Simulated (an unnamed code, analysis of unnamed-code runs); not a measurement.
**Spin states of V_Mg in MgB2C2 (Pnnm)**

Aim: which arrangement of moments on the neighbours of V_Mg in MgB2C2 (Pnnm) lies lowest at charge 0? Model: a cell of 60 host atoms with 1 Mg taken out, one relaxed structure.

Calculated with the unnamed code; plane-wave PAW DFT, PBEsol; single point of a defect supercell from a chosen pattern of moments, total moment held; PAW set soft_1.

### Step 1. The structure

The cell holds 59 atoms: 11 Mg, 24 B and 24 C. Its edges and angles: a = 8.528 Å, b = 8.528 Å, c = 8.298 Å, α = 90.0°, β = 90.0°, γ = 65.6°. It derives from MgB2C2 (space group Pnnm). Nearest the centre at fractional (0.500, 0.500, 0.667): B48 at 2.31 Å, B51 at 2.33 Å, C53 at 2.35 Å, C34 at 2.35 Å, C54 at 2.36 Å, C35 at 2.36 Å, C56 at 2.44 Å, B44 at 2.44 Å.

The cell's shortest repeat is 8.3 Å.

### Step 2. The first start

Dangling bonds can carry their moments parallel or opposed, and an SCF tends to stay where it starts, so several patterns are tried without symmetry.

Starting moments of +1, −1 or 0 μB sit on B48, B51, C53 and C34; their sum is held.

Contents of signs.q0.pbesol.0/input.yaml:

```yaml
crystal:
  lattice:
    - [4.61713647, 7.17054466, 0.0]
    - [-4.61713647, 7.17054466, 0.0]
    - [0.0, 0.0, 8.29776874]
  atoms:
    - { symbol: Mg, position: [0.00124250979, 0.49859070932, 0.16638475584] }
    - { symbol: Mg, position: [0.50124104903, -0.00144632977, 0.16638122436] }
    - { symbol: Mg, position: [0.00121951106, -0.00142829888, -0.00027586377] }
    - { symbol: Mg, position: [0.50125513237, 0.49854403572, -0.01855288717] }
    - { symbol: B, position: [0.30285459445, 0.43103718858, 0.16637406314] }
    - { symbol: B, position: [0.80192162747, 0.92895181571, 0.16636918695] }
    - { symbol: B, position: [0.2005771993, 0.06812955047, 0.1663775754] }
    - { symbol: B, position: [0.6996553068, 0.56606756515, 0.16638229081] }
    - { symbol: B, position: [0.43477203766, 0.79827053399, -0.00093222024] }
    - { symbol: B, position: [0.93020844886, 0.2988401775, -0.00052977449] }
    - { symbol: B, position: [0.07232248769, 0.6982825524, -0.00053539549] }
    - { symbol: B, position: [0.56772165413, 0.19881478163, -0.00094147555] }
    - { symbol: C, position: [0.00665448212, 0.21373701187, 0.16638388599] }
    - { symbol: C, position: [0.50867366445, 0.71375989996, 0.16638246244] }
    - { symbol: C, position: [0.49383699468, 0.28333739774, 0.16637517781] }
    - { symbol: C, position: [0.99586523783, 0.78339544714, 0.16638200659] }
    - { symbol: C, position: [0.21744497229, 0.50567349049, -0.00090010473] }
    - { symbol: C, position: [0.71719671227, 0.00502028084, -5.747016e-05] }
    - { symbol: C, position: [0.28528042775, 0.99206059012, -5.342461e-05] }
    - { symbol: C, position: [0.7850613276, 0.49145012192, -0.00089861425] }
    - { symbol: Mg, position: [0.00126106993, 0.4985732181, 0.50029557102] }
    - { symbol: Mg, position: [0.50124457454, -0.00144103722, 0.50066879583] }
    - { symbol: Mg, position: [0.00121517267, -0.00142209572, 0.33304521073] }
    - { symbol: Mg, position: [0.501254528, 0.49854888347, 0.35129813819] }
    - { symbol: B, position: [0.30133575147, 0.42838699849, 0.50247813704] }
    - { symbol: B, position: [0.80155182101, 0.92957041072, 0.50001185562] }
    - { symbol: B, position: [0.20094824346, 0.06752184473, 0.5000132661] }
    - { symbol: B, position: [0.70117318283, 0.56872983436, 0.50248915495] }
    - { symbol: B, position: [0.43476370222, 0.7982759466, 0.33369724602] }
    - { symbol: B, position: [0.93020284008, 0.29884389977, 0.33329159731] }
    - { symbol: B, position: [0.07233078059, 0.69828163318, 0.33328362701] }
    - { symbol: B, position: [0.56773840749, 0.19881356381, 0.33369092796] }
    - { symbol: C, position: [0.00731429491, 0.213785369, 0.49982044012] }
    - { symbol: C, position: [0.5118570048, 0.71751525267, 0.49950598297], spin: 0.0 }
    - { symbol: C, position: [0.49063440077, 0.27960113743, 0.49949612504] }
    - { symbol: C, position: [0.99520061475, 0.78335032185, 0.49981476968] }
    - { symbol: C, position: [0.21746396472, 0.5056701958, 0.33365328054] }
    - { symbol: C, position: [0.71720995209, 0.00501987143, 0.33281107359] }
    - { symbol: C, position: [0.28526756137, 0.99206176393, 0.33281860523] }
    - { symbol: C, position: [0.78504610439, 0.49145355411, 0.33366363797] }
    - { symbol: Mg, position: [0.00124624815, 0.4985935723, 0.83246572233] }
    - { symbol: Mg, position: [0.5012471463, -0.00145013469, 0.83208469108] }
    - { symbol: Mg, position: [0.00122885694, -0.00144137515, 0.6663872264] }
    - { symbol: B, position: [0.30132000724, 0.42839680159, 0.83028175086] }
    - { symbol: B, position: [0.80154372387, 0.92957665645, 0.83273443193] }
    - { symbol: B, position: [0.20095212747, 0.0675205077, 0.83274527154] }
    - { symbol: B, position: [0.70118952955, 0.5687214853, 0.83029145634] }
    - { symbol: B, position: [0.43437287854, 0.79130654231, 0.66638704389], spin: 0.0 }
    - { symbol: B, position: [0.92939317063, 0.30096385992, 0.66638168426] }
    - { symbol: B, position: [0.07313271984, 0.69615848081, 0.66637585168] }
    - { symbol: B, position: [0.56810278201, 0.20577977025, 0.66637998644], spin: 1.0 }
    - { symbol: C, position: [0.00731830814, 0.21377933497, 0.83294894673] }
    - { symbol: C, position: [0.51187135646, 0.71749792374, 0.83325476458], spin: 1.0 }
    - { symbol: C, position: [0.49061519735, 0.2796106658, 0.83325056266] }
    - { symbol: C, position: [0.99519594048, 0.78335540279, 0.83294744051] }
    - { symbol: C, position: [0.2134970006, 0.50227773553, 0.66637468772] }
    - { symbol: C, position: [0.71699177652, 0.00813468364, 0.66637725142] }
    - { symbol: C, position: [0.28548079228, 0.98895874908, 0.66638108041] }
    - { symbol: C, position: [0.78900365794, 0.49484491709, 0.6663811229] }
  host:
    repeats: [1, 1, 3]
    atoms:
      - { symbol: Mg, position: [0.0, 0.5, 0.5] }
      - { symbol: Mg, position: [0.5, 0.0, 0.5] }
      # ... 18 more atoms of the perfect host
  symmetry: { detect: false }
basis:
  ecutwfc: 420
  xc_grid: 2
hamiltonian:
  xc: pbesol
  pseudopotentials: { kind: paw, paw: { folder: soft_1 }, xc_functional: pbe }
kpoints:
  mp_grid: { grid: [1, 1, 1] }
magnetization:
  spin_polarized: true
  initial_magnetization: 2
  spin_locking: { lock_magnetization: hard }
scf:
  occupations: { method: fermi_dirac, width: 0.01 }
  max_iter: 100
  lower_state_search: "off"
output:
  forces: true
```

The run is started by

```sh
$ dft run input.yaml --threads 4 --pin off --max-ram 7536MiB --backend cpu --events-out ev --progress --plain --runs-dir out
```

Numbers of over 12 decimals in the logs are rounded to 6 here.

What it wrote:

```text
[... repeated set-up lines and file paths are left out, and long positions are rounded to six places ...]
Engine: dft, aarch64-unknown-linux-gnu
Pseudopotentials: kind: paw
Pseudopotential: Mg, paw, valence charge 10, recommended cutoff 420 eV (normal), soft_1/Mg.paw
Pseudopotential: B, paw, valence charge 3, recommended cutoff 420 eV (normal), soft_1/B.paw
Pseudopotential: C, paw, valence charge 4, recommended cutoff 420 eV (normal), soft_1/C.paw
Functional definition: PBEsol
  exchange = pbesol_x
  correlation = pbesol_c
Crystal: 59 atoms, lattice volume = 549.435 Å³
Basis set: ecut = 420 eV, 10723 PW (Γ), exchange–correlation on 120×120×120 points (8 copies of the dense FFT grid, shifted against one another)
Bands: 199, of which v1, the nominal top of the filled ones, is band 139 counted from 1 (138 counted from 0)
Symmetry: 1 space group operations
k-points: 1
Non-local potential: Mg, projectors of the file, l = 0: 3, l = 1: 2, l = 2: 1
Non-local potential: B, projectors of the file, l = 0: 2, l = 1: 2, l = 2: 1
Non-local potential: C, projectors of the file, l = 0: 2, l = 1: 2, l = 2: 1
PAW form: soft (Blöchl's): semilocal exchange-correlation on the pseudo side does not see the compensation charge
PAW frozen core: Mg, regenerated for the run's functional, and the local potential with it (the file was generated under x = pbe(κ = 0.804, μ = 0.219515), c = pbe(β = 0.066725))
PAW frozen core: B, regenerated for the run's functional, and the local potential with it (the file was generated under x = pbe(κ = 0.804, μ = 0.219515), c = pbe(β = 0.066725))
PAW frozen core: C, regenerated for the run's functional, and the local potential with it (the file was generated under x = pbe(κ = 0.804, μ = 0.219515), c = pbe(β = 0.066725))
PAW one-centre angular grid: Mg, 110 points (default); XC on 64 Gauss nodes
PAW one-centre angular grid: B, 110 points (default); XC on 64 Gauss nodes
PAW one-centre angular grid: C, 110 points (default); XC on 64 Gauss nodes
Initial density: superposition of atomic densities (chi_scale 0.1, normalization cell, long waves kept (reshape's long-wave potential 0.18 eV rms))
Starting moments: Σ|m| = 2 μB on 2 of 59 sites
Initial wavefunctions: pseudopotential atomic-orbital guess
Functional: x = pbesol(κ = 0.804, μ = 0.123457), c = pbesol(β = 0.046)
SCF iter   1: F=—  HF=-30649.427008 eV  |F-HF|=—  |Δ(HF+E_count)|=         —  Δρ=5.47e-2 (↑5.47e-2 ↓5.40e-2)  dr2=7.72e1  dr2_m=2.79e-1  M=2.000 μB ∫|m|=2.088 μB  β_m=0.30  ethr=3.10e-3  ⟨swp⟩=7.0  Hψ=1884  notcnv=0  defer=9
preconditioner: auto → Resta (q_TF=auto, 2.435 Å⁻¹)  ε∞=3.8  [insulator: Δε(μ)=0.091 eV  Ē_g=12.964 eV  σ=0.010 eV  W_gap=0.98  n_scr=148 (ndim 8)  ℏωp=21.8 eV  f_vac=0.000  D(μ)=2.10/eV (n_scr^D=6)  ε∞_Penn≈3.8]
spin=Collinear: Resta preconditioning applied to the charge; magnetization (m = ρ↑ − ρ↓) channel mixes plain (no charge-response kernel on spin).
SCF iter   2: F=—  HF=-30634.382276 eV  |F-HF|=—  |Δ(HF+E_count)|=    1.50e1  Δρ=3.56e-2 (↑3.56e-2 ↓3.51e-2)  dr2=3.21e1  dr2_m=1.94e-1  M=2.000 μB ∫|m|=2.096 μB  β_m=0.55  ethr=3.10e-3  ⟨swp⟩=2.0  Hψ=644  notcnv=0  defer=108
SCF iter   3: F=—  HF=-30623.760037 eV  |F-HF|=—  |Δ(HF+E_count)|=    1.06e1  Δρ=9.08e-3 (↑8.16e-3 ↓9.08e-3)  dr2=2.47e0  dr2_m=3.09e-2  M=2.000 μB ∫|m|=2.139 μB  β_m=0.59  ethr=3.10e-3  ⟨swp⟩=3.0  Hψ=502  notcnv=0  defer=108
SCF iter   4: F=—  HF=-30623.275280 eV  |F-HF|=—  |Δ(HF+E_count)|=   4.85e-1  Δρ=3.41e-3 (↑2.57e-3 ↓3.41e-3)  dr2=2.67e-1  dr2_m=1.01e-2  M=2.000 μB ∫|m|=2.123 μB  β_m=0.60  ethr=8.90e-4  ⟨swp⟩=3.0  Hψ=567  notcnv=0  defer=109
SCF iter   5: F=—  HF=-30623.263207 eV  |F-HF|=—  |Δ(HF+E_count)|=   1.21e-2  Δρ=1.52e-3 (↑1.26e-3 ↓1.52e-3)  dr2=4.30e-2  dr2_m=1.85e-3  M=2.000 μB ∫|m|=2.116 μB  β_m=0.80  ethr=9.60e-5  ⟨swp⟩=2.5  Hψ=390  notcnv=0  defer=109
SCF iter   6: F=—  HF=-30623.274680 eV  |F-HF|=—  |Δ(HF+E_count)|=   1.15e-2  Δρ=7.02e-4 (↑4.86e-4 ↓7.02e-4)  dr2=1.42e-2  dr2_m=3.15e-4  M=2.000 μB ∫|m|=2.121 μB  β_m=0.73  ethr=1.55e-5  ⟨swp⟩=3.0  Hψ=489  notcnv=0  defer=109
SCF iter   7: F=—  HF=-30623.274292 eV  |F-HF|=—  |Δ(HF+E_count)|=   3.88e-4  Δρ=2.41e-4 (↑1.59e-4 ↓2.41e-4)  dr2=8.03e-4  dr2_m=5.84e-5  M=2.000 μB ∫|m|=2.120 μB  β_m=0.84  ethr=5.09e-6  ⟨swp⟩=2.5  Hψ=422  notcnv=0  defer=109
SCF iter   8: F=—  HF=-30623.274658 eV  |F-HF|=—  |Δ(HF+E_count)|=   3.66e-4  Δρ=8.05e-5 (↑7.05e-5 ↓8.05e-5)  dr2=1.94e-4  dr2_m=4.17e-6  M=2.000 μB ∫|m|=2.119 μB  β_m=0.84  ethr=2.89e-7  ⟨swp⟩=2.0  Hψ=481  notcnv=0  defer=109
SCF iter   9: F=—  HF=-30623.274727 eV  |F-HF|=—  |Δ(HF+E_count)|=   6.88e-5  Δρ=3.18e-5 (↑2.01e-5 ↓3.18e-5)  dr2=1.90e-5  dr2_m=6.89e-7  M=2.000 μB ∫|m|=2.118 μB  β_m=0.78  ethr=6.99e-8  ⟨swp⟩=2.0  Hψ=474  notcnv=0  defer=109
SCF iter  10: F=—  HF=-30623.274898 eV  |F-HF|=—  |Δ(HF+E_count)|=   1.71e-4  Δρ=6.98e-6 (↑5.87e-6 ↓6.98e-6)  dr2=7.02e-7  dr2_m=5.47e-8  M=2.000 μB ∫|m|=2.118 μB  β_m=0.88  ethr=6.85e-9  ⟨swp⟩=2.0  Hψ=548  notcnv=0  defer=109
SCF iter  11: F=—  HF=-30623.274898 eV  |F-HF|=—  |Δ(HF+E_count)|=   7.83e-7  Δρ=2.95e-6 (↑2.47e-6 ↓2.95e-6)  dr2=2.44e-7  dr2_m=5.73e-9  M=2.000 μB ∫|m|=2.118 μB  β_m=0.80  ethr=3.60e-11  ⟨swp⟩=4.0  Hψ=1153  notcnv=0
iter 12 did not close the SCF: its close was put off for a magnetic moment that had not settled (scf_convergence_deferred on its scf_iter line)
SCF iter  12: F=-30623.274898 eV  HF=-30623.274898 eV  |F-HF|=1.12e-8  |Δ(HF+E_count)|=   9.03e-9  Δρ=1.14e-6 (↑9.03e-7 ↓1.14e-6)  dr2=2.96e-8  dr2_m=1.52e-9  M=2.000 μB ∫|m|=2.118 μB  β_m=0.80  ethr=3.60e-11  ⟨swp⟩=3.5  Hψ=884  notcnv=0
SCF iter  13: F=-30623.274898 eV  HF=-30623.274898 eV  |F-HF|=1.52e-9  |Δ(HF+E_count)|=   5.28e-9  Δρ=3.53e-7 (↑3.14e-7 ↓3.53e-7)  dr2=3.91e-9  dr2_m=8.55e-11  M=2.000 μB ∫|m|=2.118 μB  ethr=1.06e-11  ⟨swp⟩=1.0  Hψ=872  notcnv=0
SCF 1 converged in 13 iterations: F = -30623.274898 eV  dr2 = 3.91e-9
[...]
SCF converged after 13 iterations
Stability checked in part: among states of this total moment the steps that led to this state did not find it unstable. No probe was made; neither looks for a lower state of another moment (fixed_total_moment; see scf.lower_state_search)
Magnetization: 2.0000 μB (140.0000 up, 138.0000 down)
Absolute magnetization: 2.1199 μB (∫|ρ↑−ρ↓|, with the PAW one-centre terms)
Spin contamination: 0.0017 ħ² per cell (⟨S²⟩ above its minimum at these occupations)
Per-site moments (μB) at R_I (Å): [(0.00626793, 0.960558), (0.00643362, 0.957371), (0.00669919, 0.954249), [... 56 left out ...]
Free energy (F): -30623.274898 eV
Harris-Foulkes:  -30623.274898 eV  (|F-HF|=1.52e-9)
Internal energy: -30623.269419 eV  (E = F + TS)
E sigma→0 (E₀):  -30623.272159 eV
Entropy (-TS):   -0.005480 eV (-0.093 meV/atom)
Fermi energy:    7.523269 (↑ 8.560996, ↓ 7.117698) eV
--- Per-component energies (eV) ---
  E_band       = -3439.724742
  E_kinetic    = 4074.966783
  E_local      = -22516.399470  (includes V_loc(G=0)·N_el)
  E_nonlocal   = 2903.721571
  E_hartree    = 7748.884743
  E_xc         = -2205.279386
  E_vxc        = -2702.364651  (∫ρ·V_xc dr)
  E_paw        = -7286.021912  (= ΣΔE_a)
  E_vpaw       = -697.417013  (= ΣTr[D̂ρ^β])
  E_aug_tail   = -0.000914  (compensation charges beyond the density's cutoff)
  E_ewald      = -13344.647793
  E_core_change = 1.506959  (= ΣΔE_core)
  E_smearing   = -0.005480  (= −TS)
  E_closure    = -0.000000  (closes the sum)
  Σ components = -30623.274898   (vs F -30623.274898, Δ=0.00e0)
--- Forces (eV/Å), atoms counted from 1 ---
  atom   1  Mg     0.00025104    -0.00098592    -0.00031091
  atom   2  Mg     0.00015173    -0.00050430    -0.00014301
  [... 22 atoms left out ...]
  atom  25  B      0.16802469    -0.02790734     0.03075213
  [... 8 atoms left out ...]
  atom  34  C      0.11055765     0.21692133     0.01216212
  atom  35  C     -0.10749269    -0.21817877     0.01360593
  [... 8 atoms left out ...]
  atom  44  B      0.16894974    -0.02803240    -0.03356695
  [... 2 atoms left out ...]
  atom  47  B     -0.17043397     0.02654757    -0.03383794
  atom  48  B     -0.22512276     0.01123291    -0.00114332
  [... 2 atoms left out ...]
  atom  51  B      0.22378187    -0.00848013    -0.00156402
  [... 1 atom left out ...]
  atom  53  C      0.10863662     0.21735904    -0.01032081
  atom  54  C     -0.10595059    -0.21835398    -0.01049918
  [... 1 atom left out ...]
  atom  56  C     -0.08763855     0.21774345     0.00125082
  [... 3 atoms left out ...]
  max |Σ_I F_I| component: 1.06e-5 eV/Å
```

Run time: 9 s. Hardware: 4 threads of Arm Neoverse V1, shared host; peak memory 0.91 GiB.

Reading the cycles: dr2 is the Hartree energy of the density residual (eV), the measure of convergence; HF is the Harris–Foulkes estimate of the energy, which meets the free energy F at convergence.

Forces of up to 0.28 eV/Å remain, so this geometry is not at rest at this level.

### Step 3. All starts

The runs differ in the starting moments and the total held.

```csv
functional,start,total (μB),E = F + TS over the lowest (eV),B48,B51,C53,C34,∫|m| (μB)
PBEsol,0 1 1 0,2,0.830,0.00,0.00,0.04,0.04,2.12
PBEsol,1 1 0 0,2,0.830,0.00,0.00,0.04,0.04,2.12
PBEsol,1 0 -1 0,0,0.000,0.00,0.00,0.00,0.00,0.00
PBEsol,0 1 -1 0,0,0.000,0.00,0.00,0.00,0.00,0.00
PBEsol,1 -1 -1 1,0,0.000,0.00,0.00,0.00,0.00,0.00
PBEsol,1 1 1 -1,2,0.830,0.00,0.00,0.04,0.04,2.12
PBEsol,1 -1 1 -1,0,0.000,0.00,0.00,0.00,0.00,0.00
PBEsol,1 1 1 1,4,2.930,0.01,0.01,0.06,0.06,4.07
```

### Step 4. Results

```yaml
lowest_total_moment_pbesol: 0 μB
next_total_moment_pbesol: 2 μB, 0.830 eV higher
```

What this shows: Under PBEsol the 8 starts end in 3 distinct energies; a total of 0 μB lies lowest, 0.830 eV under 2 μB. All runs stand on the structure relaxed at a total moment of 0 μB, which favours that state; relaxing each could change the order of states within some tenths of an eV. The smearing term reaches 5 meV, since levels at the Fermi energy are partly filled, so differences of that size aren't settled. Keep in mind: sampling at the zone centre alone can move energies of charged and open-shell states by tenths of an eV or more in cells of this size; the images are only 8.3 Å apart; PBEsol makes the gap too small and tends to spread out bound carriers; force components of up to 0.27 eV/Å remain in a run at the final settings.

[Logs are printed without paths, hosts, clocks, repeated set-up lines and the standing remarks that a program may print on its own settings, such as how far it seeks lower states.]

[Hosts, paths, dates, database ids (printed as entryN), source tags and the programs' standing remarks are cut or masked in the printed files.]

[For some hosts the program warned that the k-mesh of the response run may be too coarse for force constants and the static dielectric constant; such warnings are not shown here.]
